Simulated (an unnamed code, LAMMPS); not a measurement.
**Hybrid functionals on Ga2O3 with crystalline order left by the classical run (100 atoms)**

Aim: see how levels and forces of Ga2O3 with crystalline order left by the classical run (100 atoms) change from semilocal to hybrid functionals, and at what cost.

Method: Kohn-Sham DFT, PBE, PAW (set soft_2), plane waves, in the unnamed code.

Measured values to set the calculation against. The optical band gap of a magnetron-sputtered, nitrogen-annealed Ga2O3 film, amorphous by X-ray diffraction but with some nanocrystallites and oxygen deficiency, was obtained from its UV-visible transmittance (“Ultra‐High Performance Amorphous Ga2O3 Photodetector Arrays for Solar‐Blind Imaging”, 2021, PMC8529488): optical gap 4.98 eV.

Most raw output is cut from this account.

### 1. The structure

The cell holds 100 atoms: 40 Ga and 60 O. Its edges and angles: a = 10.044 Å, b = 10.044 Å, c = 10.044 Å, α = 90.0°, β = 90.0°, γ = 90.0°. 100 atoms (40 Fe, 60 O) placed at random at 4.44 g/cm³, melted at 5000 K for 10 ps at fixed volume with the Morse and Coulomb pair potential with partial charges (Pedone, Malavasi, Menziani, Cormack and Segre, J. Phys. Chem. B 110, 11780 (2006)). Quenched from 5000 K to 300 K at 100 K/ps and fixed volume, held 10 ps at zero pressure, then minimised at fixed cell. Then Fe was replaced by Ga and the cell scaled by 1.003 (the potential has no terms for the new elements, so the cell is a start for a DFT relaxation).

What the set-up can't give: The quench rate of 100 K/ps far exceeds what a furnace or splat quench reaches, so expect more defects and frozen-in strain than in a real sample. The starting topology of bonds comes from the classical model, and needn't be the one that DFT or experiment would give. Sampling is at Γ alone, for a cell whose shortest periodic width is 10 Å.

### 2. How the cell was made

A classical potential makes the cell, at a small fraction of what the same run would cost in DFT.

This step: classical MD, Morse and Coulomb pair potential with partial charges (Pedone, Malavasi, Menziani, Cormack and Segre, J. Phys. Chem. B 110, 11780 (2006)) (LAMMPS 22 Jul 2025 - Update 4).

Contents of in.lmp:

```
# melt-quench of Fe40O60
units metal
atom_style charge
boundary p p p
region box block 0 10.6133 0 10.6133 0 10.6133
create_box 2 box
mass 1 55.8450   # Fe
mass 2 15.9990   # O
create_atoms 1 random 40 598947 NULL overlap 1.5 maxtry 2000
create_atoms 2 random 60 598954 NULL overlap 1.5 maxtry 2000
pair_style hybrid/overlay pedone 5.5 coul/long 8.0
pair_coeff * * coul/long
pair_coeff 1 2 pedone 0.418981 1.620376 2.382183 2   # Fe-O
pair_coeff 2 2 pedone 0.042395 1.379316 3.618701 22   # O-O
set type 1 charge 1.8
set type 2 charge -1.2
kspace_style pppm 1.0e-4
neigh_modify delay 0 every 1 check yes
thermo_style custom step time temp pe press density
thermo_modify norm yes
timestep 0.002
thermo 100
min_style cg
minimize 1e-4 1e-4 200 2000
reset_timestep 0
velocity all create 5000 598948 mom yes dist gaussian
fix lim all nve/limit 0.05
fix lan all langevin 5000 5000 0.2 598949 zero yes
thermo 500
run 1000 post no
unfix lim
unfix lan
thermo 833
fix md all nvt temp 5000 5000 0.2
run 5000 post no
unfix md
thermo 2350
fix md all nvt temp 5000 300 0.2
run 23500 post no
unfix md
thermo 1666
fix md all npt temp 300 300 0.2 iso 0 0 2
run 5000 post no
unfix md
thermo 100
min_style cg
minimize 0 1e-3 2000 20000
write_dump all custom glass.dump id type xs ys zs modify sort id
```

The run is started by

```sh
$ lmp -in in.lmp -log none -nocite
```

### 3. Plane-wave single point

The first run fixes the reference, at a cutoff of 420 eV.

Contents of input.yaml:

```yaml
crystal:
  lattice:
    - [10.04407, 0.0, 0.0]
    - [0.0, 10.04407, 0.0]
    - [0.0, 0.0, 10.04407]
  atoms:
    - { symbol: Ga, position: [0.75672, 0.13839, 0.37233] }
    - { symbol: Ga, position: [0.75884, 0.32205, 0.62576] }
    - { symbol: Ga, position: [0.23537, 0.69813, 0.08063] }
    - { symbol: Ga, position: [0.50308, 0.88714, 0.29846] }
    - { symbol: Ga, position: [0.49281, 0.74433, 0.55733] }
    - { symbol: Ga, position: [0.49921, 0.60449, 0.21124] }
    - { symbol: Ga, position: [0.2304, 0.43052, 0.9838] }
    - { symbol: Ga, position: [0.74124, 0.60845, 0.70684] }
    - { symbol: Ga, position: [0.45756, 0.69369, 0.86833] }
    - { symbol: Ga, position: [0.25629, 0.61158, 0.67813] }
    - { symbol: Ga, position: [0.26139, 0.42911, 0.2816] }
    - { symbol: Ga, position: [0.22154, 0.15221, 0.88395] }
    - { symbol: Ga, position: [0.97155, 0.26608, 0.09293] }
    - { symbol: Ga, position: [0.00885, 0.33549, 0.75918] }
    - { symbol: Ga, position: [0.22068, 0.10276, 0.2064] }
    - { symbol: Ga, position: [0.96325, 0.90666, 0.26225] }
    - { symbol: Ga, position: [0.01522, 0.79726, 0.58704] }
    - { symbol: Ga, position: [0.71455, 0.50861, 0.9596] }
    - { symbol: Ga, position: [0.71187, 0.36185, 0.18626] }
    - { symbol: Ga, position: [0.01217, 0.28213, 0.3865] }
    - { symbol: Ga, position: [0.73187, 0.15545, 0.86289] }
    - { symbol: Ga, position: [0.45692, 0.2413, 0.06766] }
    - { symbol: Ga, position: [0.49063, 0.13854, 0.69948] }
    - { symbol: Ga, position: [0.97871, 0.57012, 0.18171] }
    - { symbol: Ga, position: [0.25455, 0.99051, 0.45562] }
    - { symbol: Ga, position: [0.44747, 0.95204, 0.981] }
    - { symbol: Ga, position: [0.00348, 0.06603, 0.67735] }
    - { symbol: Ga, position: [0.47218, 0.41295, 0.79888] }
    - { symbol: Ga, position: [0.49472, 0.1575, 0.39158] }
    - { symbol: Ga, position: [0.70505, 0.06927, 0.10478] }
    - { symbol: Ga, position: [0.99066, 0.61858, 0.83675] }
    - { symbol: Ga, position: [0.25295, 0.72552, 0.36082] }
    - { symbol: Ga, position: [0.51319, 0.44506, 0.4749] }
    - { symbol: Ga, position: [0.02561, 0.5237, 0.52011] }
    - { symbol: Ga, position: [0.73677, 0.79814, 0.05399] }
    - { symbol: Ga, position: [0.75722, 0.93254, 0.53681] }
    - { symbol: Ga, position: [0.75993, 0.63366, 0.41022] }
    - { symbol: Ga, position: [0.2641, 0.26808, 0.54213] }
    - { symbol: Ga, position: [0.73588, 0.87869, 0.79674] }
    - { symbol: Ga, position: [0.23169, 0.89301, 0.78116] }
    - { symbol: O, position: [0.15336, 0.67558, 0.51744] }
    - { symbol: O, position: [0.91385, 0.54786, 0.36426] }
    - { symbol: O, position: [0.66624, 0.77268, 0.62898] }
    - { symbol: O, position: [0.89034, 0.08992, 0.49709] }
    - { symbol: O, position: [0.29689, 0.28379, 0.15542] }
    - { symbol: O, position: [0.33329, 0.54807, 0.84964] }
    - { symbol: O, position: [0.16129, 0.16096, 0.39929] }
    - { symbol: O, position: [0.3723, 0.77892, 0.7057] }
    - { symbol: O, position: [0.35436, 0.29542, 0.90273] }
    - { symbol: O, position: [0.64416, 0.24744, 0.49235] }
    - { symbol: O, position: [0.38314, 0.04358, 0.2896] }
    - { symbol: O, position: [0.37856, 0.77154, 0.19844] }
    - { symbol: O, position: [0.58992, 0.91696, 0.13385] }
    - { symbol: O, position: [0.38616, 0.09855, 0.54226] }
    - { symbol: O, position: [0.60198, 0.19456, 0.22442] }
    - { symbol: O, position: [0.13806, 0.94548, 0.59402] }
    - { symbol: O, position: [0.40974, 0.32212, 0.64766] }
    - { symbol: O, position: [0.62989, 0.29465, 0.76912] }
    - { symbol: O, position: [0.1112, 0.74338, 0.76673] }
    - { symbol: O, position: [0.78656, 0.97128, 0.95577] }
    - { symbol: O, position: [0.93162, 0.35406, 0.55638] }
    - { symbol: O, position: [0.60414, 0.73038, 0.37055] }
    - { symbol: O, position: [0.8505, 0.27531, 0.28932] }
    - { symbol: O, position: [0.39997, 0.31757, 0.38824] }
    - { symbol: O, position: [0.88666, 0.90742, 0.68472] }
    - { symbol: O, position: [0.1632, 0.41068, 0.45492] }
    - { symbol: O, position: [0.88082, 0.81583, 0.43329] }
    - { symbol: O, position: [0.11021, 0.48774, 0.71663] }
    - { symbol: O, position: [0.37588, 0.83903, 0.45144] }
    - { symbol: O, position: [0.81427, 0.70382, 0.87778] }
    - { symbol: O, position: [0.09171, 0.58024, 0.99395] }
    - { symbol: O, position: [0.07358, 0.38409, 0.20844] }
    - { symbol: O, position: [0.14428, 0.89847, 0.31644] }
    - { symbol: O, position: [0.80867, 0.00799, 0.24521] }
    - { symbol: O, position: [0.37718, 0.57025, 0.35993] }
    - { symbol: O, position: [0.04194, 0.10374, 0.15927] }
    - { symbol: O, position: [0.87897, 0.19436, 0.75438] }
    - { symbol: O, position: [0.68955, 0.50349, 0.55872] }
    [... 16 atom lines left out ...]
    - { symbol: O, position: [0.62508, 0.47953, 0.30258] }
    - { symbol: O, position: [0.14361, 0.64072, 0.23911] }
    - { symbol: O, position: [0.09739, 0.01743, 0.8479] }
    - { symbol: O, position: [0.56387, 0.11536, 0.96534] }
    - { symbol: O, position: [0.61913, 0.99797, 0.42426] }
    - { symbol: O, position: [0.36431, 0.03764, 0.79729] }
kpoints:
  mp_grid: { grid: [1, 1, 1] }
hamiltonian:
  xc: pbe
scf:
  occupations: { method: gaussian, width: 0.05 }
output:
  forces: true
  stress: true
  populations: true
  dos:
    method: { smearing: { sigma: 0.08 } }
    de: 0.1
    projected: { site_lists: { Ga: [Ga], O: [O] } }
  eigenvalues: true
  write_density: true
  write_potential: true
  volumetric_format: npy
```

The run is started by

```sh
$ dft run input.yaml --threads 4 --pin off --max-ram 8192MiB --backend cpu --events-out ev --progress --plain --runs-dir out
```

It took 35 s on 4 threads of Arm Neoverse V1, shared host; peak memory 1.7 GiB; 2.2 min of CPU time.

Read from the output:

```
free energy                                      : -185380.4652 eV
free energy per atom                             : -1853.8047 eV/atom
SCF cycles                                       : 10
pressure                                         : 5.291 GPa
r.m.s. force component                           : 0.3501 eV/Å
longest force                                    : 1.31 eV/Å
Fermi energy                                     : 9.926 eV
gap (highest filled to lowest empty level) : 1.539 eV
spilling of the projection                       : 0.003105
```

The r.m.s. force component of 0.35 eV/Å and the pressure of 5.3 GPa set the scale for the differences below.

### 4. Functional HSE06

HSE06 mixes in a quarter of exact exchange at short range, which counters self-interaction, at a higher cost.

This step: Kohn-Sham DFT, HSE06, PAW (set soft_2), plane waves (unnamed code).

Changes to input.yaml since step 3:

```diff
@@ -10,3 +10,3 @@
 hamiltonian:
-  xc: pbe
+  xc: hse06
 scf:
@@ -22,4 +22 @@
   eigenvalues: true
-  write_density: true
-  write_potential: true
-  volumetric_format: npy
```

Wall time 8 min (4 threads); peak memory 4.5 GiB.

The program notes that the exchange threshold is loose for the stress and the SCF threshold is loose for the stress.

Forces differ from the reference by 117 meV/Å r.m.s., 33 % of their size; the pressure by -9.2 GPa and the gap by +1.7 eV. It took 8 min and 20 cycles; the reference's time can't be set against it, since the two runs asked for unlike analyses.

Numbers from this run:

- free energy: -185392.6184 eV
- free energy per atom: -1853.9262 eV/atom
- SCF cycles: 20
- pressure: -3.873 GPa
- r.m.s. force component: 0.4101 eV/Å
- longest force: 1.658 eV/Å
- Fermi energy: 9.557 eV
- gap (highest filled to lowest empty level): 3.242 eV
- spilling of the projection: 0.003421

Length of the force by element and coordination:

| element | coordination | atoms | mean length of the force (eV/Å) | spread | least | most |
| --- | --- | --- | --- | --- | --- | --- |
| Ga | all | 40 | 0.712 | 0.289 | 0.172 | 1.66 |
| Ga | 5 | 8 | 0.79 | 0.391 | 0.262 | 1.66 |
| Ga | 6 | 30 | 0.692 | 0.262 | 0.172 | 1.34 |
| Ga | 7 | 2 | 0.695 | 0.0239 | 0.671 | 0.719 |
| O | all | 60 | 0.624 | 0.241 | 0.147 | 1.33 |
| O | 3 | 9 | 0.646 | 0.154 | 0.386 | 0.945 |
| O | 4 | 48 | 0.630 | 0.253 | 0.147 | 1.33 |
| O | 5 | 3 | 0.467 | 0.193 | 0.300 | 0.737 |

Löwdin charges by element and coordination (they lack the spilled electrons, 0.030 e an atom on average):

| element | coordination | atoms | mean charge (e) | spread | least | most |
| --- | --- | --- | --- | --- | --- | --- |
| Ga | all | 40 | 1.11 | 0.0185 | 1.07 | 1.15 |
| Ga | 5 | 8 | 1.14 | 0.0099 | 1.12 | 1.15 |
| Ga | 6 | 30 | 1.10 | 0.0138 | 1.07 | 1.13 |
| Ga | 7 | 2 | 1.11 | 0.0021 | 1.11 | 1.11 |
| O | all | 60 | -0.690 | 0.017 | -0.743 | -0.651 |
| O | 3 | 9 | -0.708 | 0.0183 | -0.743 | -0.687 |
| O | 4 | 48 | -0.686 | 0.0149 | -0.722 | -0.651 |
| O | 5 | 3 | -0.696 | 0.0065 | -0.705 | -0.690 |

Density of states as counts of states in windows of 1 eV (from the Fermi level), total and the larger projections:

| from (eV) | to (eV) | total | O p | Ga s | Ga p |
| --- | --- | --- | --- | --- | --- |
| -10 | -9 | 15.3 | 9.5 | 4.4 | 0.8 |
| -9 | -8 | 25.5 | 16.5 | 5.9 | 1.9 |
| -8 | -7 | 36.2 | 24.5 | 5.5 | 3.8 |
| -7 | -6 | 40.7 | 29.9 | 2.3 | 6.2 |
| -6 | -5 | 43.5 | 34.3 | 1.3 | 6.0 |
| -5 | -4 | 53.8 | 45.8 | 0.7 | 5.5 |
| -4 | -3 | 64.3 | 58.5 | 0.4 | 3.2 |
| -3 | -2 | 69.0 | 65.7 | 0.2 | 1.1 |
| -2 | -1 | 11.8 | 11.4 | 0.0 | 0.1 |
| -1 | 1 | 0.0 | 0.0 | 0.0 | 0.0 |
| 1 | 2 | 2.0 | 0.1 | 1.2 | 0.0 |
| 2 | 3 | 0.0 | 0.0 | 0.0 | 0.0 |
| 3 | 4 | 0.7 | 0.2 | 0.2 | 0.2 |
| 4 | 5 | 15.4 | 3.7 | 6.3 | 2.6 |

The curve was stored every 0.100 eV, coarse against its broadening of 0.08 eV, so these counts are rough.

Between -23 and -10 eV lie 520 more states.

The levels nearest the highest filled one (over half full), pooled over k-points and spins:

| level less the highest filled one (eV) | occupation |
| --- | --- |
| -0.285 | 2 |
| -0.222 | 2 |
| -0.190 | 2 |
| -0.121 | 2 |
| -0.068 | 2 |
| 0 | 2 |
| 3.24 | 0 |
| 5.68 | 0 |
| 5.91 | 0 |
| 5.94 | 0 |
| 6.17 | 0 |
| 6.21 | 0 |

### 5. Functional r2SCAN (500 eV)

The meta-GGA r2SCAN uses the kinetic energy density as well as the density and its gradient. Besides, the cutoff goes from 420 to 500 eV.

This step: Kohn-Sham DFT, r2SCAN, PAW (set soft_2), plane waves (unnamed code).

Changes to input.yaml since step 4:

```diff
@@ -10,3 +10,3 @@
 hamiltonian:
-  xc: hse06
+  xc: r2scan
 scf:
```

Run time: 62 s. Hardware: 4 threads; peak memory 3.1 GiB.

Forces differ from the reference by 89 meV/Å r.m.s., 25 % of their size; the pressure by -8.8 GPa and the gap by +0.60 eV. It took 62 s and 10 cycles; the reference's time can't be set against it, since the two runs asked for unlike analyses.

### 6. Functional LDA

LDA has no gradient correction and tends to overbind.

This step: Kohn-Sham DFT, LDA, PAW (set soft_2), plane waves (unnamed code).

Changes to input.yaml since step 5:

```diff
@@ -10,3 +10,3 @@
 hamiltonian:
-  xc: r2scan
+  xc: lda
 scf:
```

Run time: 30 s. Hardware: 4 threads; peak memory 1.6 GiB; 1.9 min of CPU time.

Forces differ from the reference by 108 meV/Å r.m.s., 31 % of their size; the pressure by -14 GPa and the gap by -0.081 eV.

### 7. Functional PBE0

PBE0 mixes in a quarter of exact exchange at all ranges.

This step: Kohn-Sham DFT, PBE0, PAW (set soft_2), plane waves (unnamed code).

Changes to input.yaml since step 6:

```diff
@@ -10,3 +10,3 @@
 hamiltonian:
-  xc: lda
+  xc: pbe0
 scf:
```

Wall time 8.1 min (4 threads); peak memory 4.5 GiB; 31 min of CPU time.

Forces differ from the reference by 118 meV/Å r.m.s., 34 % of their size; the pressure by -9.3 GPa and the gap by +2.4 eV. It took 8.1 min and 20 cycles; the reference's time can't be set against it, since the two runs asked for unlike analyses.

### 8. Functional PBEsol

PBEsol restores the gradient expansion of exchange for slowly varying densities and usually gives shorter bonds in solids than PBE.

This step: Kohn-Sham DFT, PBEsol, PAW (set soft_2), plane waves (unnamed code).

Changes to input.yaml since step 7:

```diff
@@ -10,3 +10,3 @@
 hamiltonian:
-  xc: pbe0
+  xc: pbesol
 scf:
```

Elapsed: 35 s, on 4 threads; peak memory 1.7 GiB; 2.2 min of CPU time.

Forces differ from the reference by 47 meV/Å r.m.s., 14 % of their size; the pressure by -7.2 GPa and the gap by -0.065 eV.

### 9. Cost against change

Differences are against the plane-wave reference (Kohn-Sham DFT, PBE, PAW (set soft_2), plane waves), whose r.m.s. force component is 0.350 eV/Å. Times are for 4 threads of Arm Neoverse V1, shared host. The reference's time includes grids, which some other runs skip.

| run | Δ force, r.m.s. (meV/Å) | share of r.m.s. force (%) | Δ pressure (GPa) | Δ gap (eV) | cycles | time | host memory (GiB) |
| --- | --- | --- | --- | --- | --- | --- | --- |
| reference | - | - | - | - | 10 | 35 s | 1.7 |
| functional HSE06 | 117 | 33.4 | -9.16 | 1.70 | 20 | 8 min | 4.5 |
| functional r2SCAN (500 eV) | 89.1 | 25.4 | -8.81 | 0.598 | 10 | 62 s | 3.1 |
| functional LDA | 108 | 30.7 | -13.7 | -0.0814 | 10 | 30 s | 1.6 |
| functional PBE0 | 118 | 33.6 | -9.29 | 2.44 | 20 | 8.1 min | 4.5 |
| functional PBEsol | 47.4 | 13.5 | -7.24 | -0.0651 | 11 | 35 s | 1.7 |

(Part 1 of 2 ends here.)

[Logs are printed without paths, hosts, clocks, repeated set-up lines and the standing remarks that a program may print on its own settings, such as how far it seeks lower states.]

[Hosts, paths, dates, database ids (printed as entryN), source tags and the programs' standing remarks are cut or masked in the printed files.]
